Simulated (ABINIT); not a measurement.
**AlP (F-43m): G0W0 with ABINIT, start to end**

Wanted: ground state, empty states, screening and self-energy for AlP (F-43m).

Main program and level: ABINIT 10.8.3; PBE and many-body steps on it, plane waves.

**1. Set-up**

The structure is cubic, space group F-43m (No. 216). The conventional cell has a = 5.473 Å, b = 5.473 Å, c = 5.473 Å, α = 90.00°, β = 90.00°, γ = 90.00°. Al has 4 P at 2.37 Å nearest. P has 4 Al at 2.37 Å nearest. Farther neighbours are not listed.

Structure file:

```cif
data_structure
_symmetry_space_group_name_H-M 'P 1'
_symmetry_Int_Tables_number 1
_cell_length_a 3.8700
_cell_length_b 3.8700
_cell_length_c 3.8700
_cell_angle_alpha 60.000
_cell_angle_beta 60.000
_cell_angle_gamma 60.000
_cell_volume 40.98
loop_
_atom_site_label
_atom_site_type_symbol
_atom_site_fract_x
_atom_site_fract_y
_atom_site_fract_z
_atom_site_occupancy
Al1 Al 0.00000 0.00000 0.00000 1
P2 P 0.75000 0.75000 0.75000 1
```

The cell and positions are those that the Materials Project relaxed with its own functionals (PBE, PBE+U or r2SCAN), kept fixed.

**2. Ground state**

This step: ABINIT 10.8.3; DFT, PBE, plane waves, norm-conserving pseudopotentials.

The ground-state density comes first.

Input file run.abi:

```
acell 3*1.0 Angstrom
rprim 
  -0.000000000000 2.736483713000 2.736483713000
  2.736483713000 -0.000000000000 2.736483713000
  2.736483713000 2.736483713000 -0.000000000000
ntypat 2
znucl 13 15
natom 2
typat 1 2
xred 
  0.000000000000 0.000000000000 0.000000000000
  0.750000000000 0.750000000000 0.750000000000
pp_dirpath "pseudos"
pseudos "Al.upf, P.upf"
ecut 18
ngkpt 6 6 6
nshiftk 1
shiftk 0 0 0
kptopt 1
chksymbreak 0
nband 9
occopt 1
tolvrs 1e-10
nstep 60
prtwf 0
indata_prefix "in"
outdata_prefix "out"
tmpdata_prefix "tmp"
```

The run is started by

```console
> OMP_NUM_THREADS=1 mpirun -n 4 abinit run.abi > log
```

Numbers of over 12 decimals in the logs are rounded to 6 here.

The program printed:

```text
.Version 10.8.3 of ABINIT. v10.8.2 released Aug 2026.

 Symmetries : space group F-4 3 m (#216); Bravais cF (face-center cubic)
================================================================================
 Values of the parameters that define the memory need of the present run
     intxc =       0    ionmov =       0      iscf =       7    lmnmax =       6
     lnmax =       6     mgfft =      30  mpssoang =       3    mqgrid =    3001
     natom =       2  nloc_mem =       1    nspden =       1   nspinor =       1
    nsppol =       1      nsym =      24    n1xccc =    2501    ntypat =       2
    occopt =       1   xclevel =       2
-    mband =           9        mffmem =           1         mkmem =           4
       mpw =        1018          nfft =       27000          nkpt =          16
================================================================================
  Rough estimation (10% accuracy) of disk space for files :
================================================================================

--------------------------------------------------------------------------------
------------- Echo of variables that govern the present computation ------------
--------------------------------------------------------------------------------
 -outvars: echo values of preprocessed input variables --------
            acell      1.8897261259E+00  1.8897261259E+00  1.8897261259E+00 Bohr

      chksymbreak           0
             ecut      1.80000000E+01 Hartree
-          fftalg         312

              ixc     -101130
              kpt      0.00000000E+00  0.00000000E+00  0.00000000E+00
                       1.66666667E-01  0.00000000E+00  0.00000000E+00
                       3.33333333E-01  0.00000000E+00  0.00000000E+00
                       5.00000000E-01  0.00000000E+00  0.00000000E+00
                       1.66666667E-01  1.66666667E-01  0.00000000E+00
                       3.33333333E-01  1.66666667E-01  0.00000000E+00
                       5.00000000E-01  1.66666667E-01  0.00000000E+00
                      -3.33333333E-01  1.66666667E-01  0.00000000E+00
                      -1.66666667E-01  1.66666667E-01  0.00000000E+00
   [... 5 further rows ...]
                      -3.33333333E-01  3.33333333E-01  1.66666667E-01
                      -3.33333333E-01  5.00000000E-01  1.66666667E-01
         kptrlatt        6    0    0      0    6    0      0    0    6
          kptrlen      4.38791275E+01
P           mkmem           4
            natom           2
            nband           9
            ngfft          30      30      30
             nkpt          16
            nstep          60
             nsym          24
           ntypat           2
              occ      2.000000  2.000000  2.000000  2.000000  0.000000  0.000000
[...]
prtwf           0
            rprim     -0.0000000000E+00  2.7364837130E+00  2.7364837130E+00
[...]
spgroup         216

           tolvrs      1.00000000E-10

             xred      0.0000000000E+00  0.0000000000E+00  0.0000000000E+00
[...]
znucl       13.00000   15.00000

================================================================================

 chkinp: Checking input parameters for consistency.

================================================================================
== DATASET  1 ==================================================================
-   mpi_nproc: 4, omp_nthreads: 1 (-1 if OMP is not activated)

--- !DatasetInfo
iteration_state: {dtset: 1, }
dimensions: {natom: 2, nkpt: 16, mband: 9, nsppol: 1, nspinor: 1, nspden: 1, mpw: 1018, }
cutoff_energies: {ecut:  18.0, pawecutdg:  -1.0, }
electrons: {nelect:   8.00000000E+00, charge:   0.00000000E+00, occopt:   1.00000000E+00, tsmear:   1.00000000E-02, }

 Real(R)+Recip(G) space primitive vectors, cartesian coordinates (Bohr,Bohr^-1):
 R(1)=  0.0000000  5.1712048  5.1712048  G(1)= -0.0966893  0.0966893  0.0966893
 R(2)=  5.1712048  0.0000000  5.1712048  G(2)=  0.0966893 -0.0966893  0.0966893
 R(3)=  5.1712048  5.1712048  0.0000000  G(3)=  0.0966893  0.0966893 -0.0966893
 Unit cell volume ucvol=  2.7657008E+02 bohr^3
 Angles (23,13,12)=  6.00000000E+01  6.00000000E+01  6.00000000E+01 degrees

 getcut: wavevector=  0.0000  0.0000  0.0000  ngfft=  30  30  30
         ecut(hartree)=     18.000   => boxcut(ratio)=   2.15028

--- Pseudopotential description ------------------------------------------------
- Al Generated using ONCVPSP code by D. R. Hamann
- 13.00000   3.00000  171031                  znucl, zion, pspdat
12 -101130 2 -1 1876                          pspcod,pspxc,lmax,lloc,mmax
     nproj     2     2     2
  pspatm : epsatm=    4.08140545
         --- l  ekb(1:nproj) -->
[...]
pspatm: atomic psp has been read  and splines computed

- P Generated using ONCVPSP code by D. R. Hamann
- 15.00000   5.00000  171031                  znucl, zion, pspdat
12 -101130 2 -1 1298                          pspcod,pspxc,lmax,lloc,mmax
     nproj     2     2     2
  pspatm : epsatm=    8.05910421
         --- l  ekb(1:nproj) -->
[...]
2   -3.154982   -0.827415
 pspatm: atomic psp has been read  and splines computed

   9.71240773E+01                                ecore*ucvol(ha*bohr**3)
--------------------------------------------------------------------------------

_setup2: Arith. and geom. avg. npw (full set) are    1007.847    1007.817

================================================================================

--- !BeginCycle
iteration_state: {dtset: 1, }
solver: {iscf: 7, nstep: 60, nline: 4, wfoptalg: 0, }
tolerances: {tolvrs: 1.00E-10, }

     iter   Etot(hartree)      deltaE(h)  residm     vres2
 ETOT  1  -9.271595    -9.272E+00 2.919E-02 3.310E+01
 ETOT  2  -9.287812    -1.622E-02 1.366E-03 1.595E+00
 ETOT  3  -9.288314    -5.019E-04 4.951E-04 1.189E-02
 ETOT  4  -9.288316    -1.892E-06 6.503E-05 9.839E-04
 ETOT  5  -9.288316    -1.088E-07 3.692E-05 4.285E-05
 ETOT  6  -9.288316    -3.506E-09 8.084E-05 2.728E-07
 ETOT  7  -9.288316    -2.039E-11 1.120E-05 4.872E-09
 ETOT  8  -9.288316    -3.695E-13 9.513E-05 2.872E-10
 ETOT  9  -9.288316    -3.020E-14 1.164E-05 5.557E-12

 At SCF step    9       vres2   =  5.56E-12 < tolvrs=  1.00E-10 =>converged.

 Cartesian components of stress tensor (hartree/bohr^3)
  sigma(1 1)= -5.35256557E-05  sigma(3 2)=  0.00000000E+00
  sigma(2 2)= -5.35256557E-05  sigma(3 1)=  0.00000000E+00
  sigma(3 3)= -5.35256557E-05  sigma(2 1)=  0.00000000E+00

--- !ResultsGS
iteration_state: {dtset: 1, }
comment   : Summary of ground state results
lattice_vectors:
- [ -0.0000000,   5.1712048,   5.1712048, ]
- [  5.1712048,  -0.0000000,   5.1712048, ]
- [  5.1712048,   5.1712048,  -0.0000000, ]
lattice_lengths: [   7.31319,    7.31319,    7.31319, ]
lattice_angles: [ 60.000,  60.000,  60.000, ] # degrees, (23, 13, 12)
lattice_volume:   2.7657008E+02
convergence: {deltae: -3.020E-14, res2:  5.557E-12, residm:  1.164E-05, diffor: null, }
etotal    :  -9.28831606E+00
entropy   :   0.00000000E+00
fermie    :   1.38700352E-01
cartesian_stress_tensor: # hartree/bohr^3
- [ -5.35256557E-05,   0.00000000E+00,   0.00000000E+00, ]
- [  0.00000000E+00,  -5.35256557E-05,   0.00000000E+00, ]
- [  0.00000000E+00,   0.00000000E+00,  -5.35256557E-05, ]
pressure_GPa:   1.5748E+00
xred      :
- [  0.0000E+00,   0.0000E+00,   0.0000E+00, Al]
- [  7.5000E-01,   7.5000E-01,   7.5000E-01,  P]
cartesian_forces: # hartree/bohr
- [ -0.00000000E+00,  -0.00000000E+00,  -0.00000000E+00, ]
- [ -0.00000000E+00,  -0.00000000E+00,  -0.00000000E+00, ]
force_length_stats: {min:   0.00000000E+00, max:   0.00000000E+00, mean:   0.00000000E+00, }

 Integrated electronic density in atomic spheres:
 ------------------------------------------------
 Atom  Sphere_radius  Integrated_density
    1        2.00000          0.92277139
    2        2.00000          2.87110995
================================================================================

 ----iterations are completed or convergence reached----

 Mean square residual over all n,k,spin=   13.520E-08; max=  11.636E-06
 reduced coordinates (array xred) for    2 atoms
       0.000000000000      0.000000000000      0.000000000000
       0.750000000000      0.750000000000      0.750000000000
 rms dE/dt=  0.0000E+00; max dE/dt=  0.0000E+00; dE/dt below (all hartree)
    1       0.000000000000      0.000000000000      0.000000000000
    2       0.000000000000      0.000000000000      0.000000000000

 cartesian coordinates (angstrom) at end:
    1      0.000000     0.000000     0.000000
    2      4.104726     4.104726     4.104726

 cartesian forces (hartree/bohr) at end:
    1     -0.000000    -0.000000    -0.000000
    2     -0.000000    -0.000000    -0.000000
 frms,max,avg= 0.0000000E+00 0.0000000E+00   0.000E+00  0.000E+00  0.000E+00 h/b

 cartesian forces (eV/Angstrom) at end:
    1     -0.000000    -0.000000    -0.000000
    2     -0.000000    -0.000000    -0.000000
 frms,max,avg= 0.0000000E+00 0.0000000E+00   0.000E+00  0.000E+00  0.000E+00 e/A
 length scales=  1.889726125908  1.889726125908  1.889726125908 bohr
              =  1.000000000000  1.000000000000  1.000000000000 angstroms
 prteigrs : about to open file out_EIG
 Fermi (or HOMO) energy (hartree) =   0.13870   Average Vxc (hartree)=  -0.33197
 Eigenvalues (hartree) for nkpt=  16  k points:
 kpt#   1, nband=  9, wtk=  0.00463, kpt=  0.0000  0.0000  0.0000 (reduced coord)
  -0.28277    0.13870    0.13870    0.13870    0.25714    0.30584    0.30584    0.30584
   0.46234
 prteigrs : prtvol=0 or 1, do not print more k-points.

--- !EnergyTerms
iteration_state     : {dtset: 1, }
comment             : Components of total free energy in Hartree
kinetic             :  3.38843243021806E+00
hartree             :  9.28254926937740E-01
xc                  : -3.14767749432596E+00
Ewald energy        : -8.69929725170264E+00
psp_core            :  3.51173475061541E-01
local_psp           : -3.51365468136581E+00
non_local_psp       :  1.40445253810723E+00
total_energy        : -9.28831605706985E+00
total_energy_eV     : -2.52747955803675E+02
band_energy         : -1.92329698213382E-01

 Cartesian components of stress tensor (hartree/bohr^3)
  sigma(1 1)= -5.35256557E-05  sigma(3 2)=  0.00000000E+00
  sigma(2 2)= -5.35256557E-05  sigma(3 1)=  0.00000000E+00
  sigma(3 3)= -5.35256557E-05  sigma(2 1)=  0.00000000E+00

-Cartesian components of stress tensor (GPa)         [Pressure=  1.5748E+00 GPa]
- sigma(1 1)= -1.57477916E+00  sigma(3 2)=  0.00000000E+00
- sigma(2 2)= -1.57477916E+00  sigma(3 1)=  0.00000000E+00
- sigma(3 3)= -1.57477916E+00  sigma(2 1)=  0.00000000E+00

== END DATASET(S) ==============================================================
================================================================================

 -outvars: echo values of variables after computation  --------
           etotal     -9.2883160571E+00
            nband           9
             nkpt          16
          spgroup         216
 [... the other variables as echoed above ...]

 Calculation completed.
```

The job ended after 2.8 s (4 MPI ranks of Arm Neoverse V2, shared host; peak memory 0.07 GiB; 11 s of CPU time).

This step gave:

```
total energy               : -252.7480 eV
gap                        : 1.588 eV
k of the valence top       : 0, 0, 0
k of the conduction bottom : 0.5, 0.5, 0
least direct gap           : 3.223 eV
pressure                   : 1.575 GPa
```

The gap is indirect, with the least direct gap 1.64 eV higher.

The cutoff was set for levels, not for stress, so the pressure can be off by some GPa.

(Part 1 of 3 ends here.)

[Paths, hosts, dates, memory and timing lines, banners, echoed tables and standing remarks are left out of the program output.]

[Logs are printed without paths, hosts, clocks, repeated set-up lines and the standing remarks that a program may print on its own settings, such as how far it seeks lower states.]

[Runs of the session that timed out or met a known fault of the program may be left out.]

[Hosts, paths, dates, database ids (printed as entryN), source tags and the programs' standing remarks are cut or masked in the printed files.]

[G0W0 gaps are taken among the corrected bands and points alone; a level outside them can change the order at an edge.]

[Where the unnamed code stands beside ABINIT at settings called matched, ABINIT's density can come from a denser mesh and the files from another edition; pairs whose starting gaps differed by over 0.03 eV were left out, so agreement reads better than it is.]
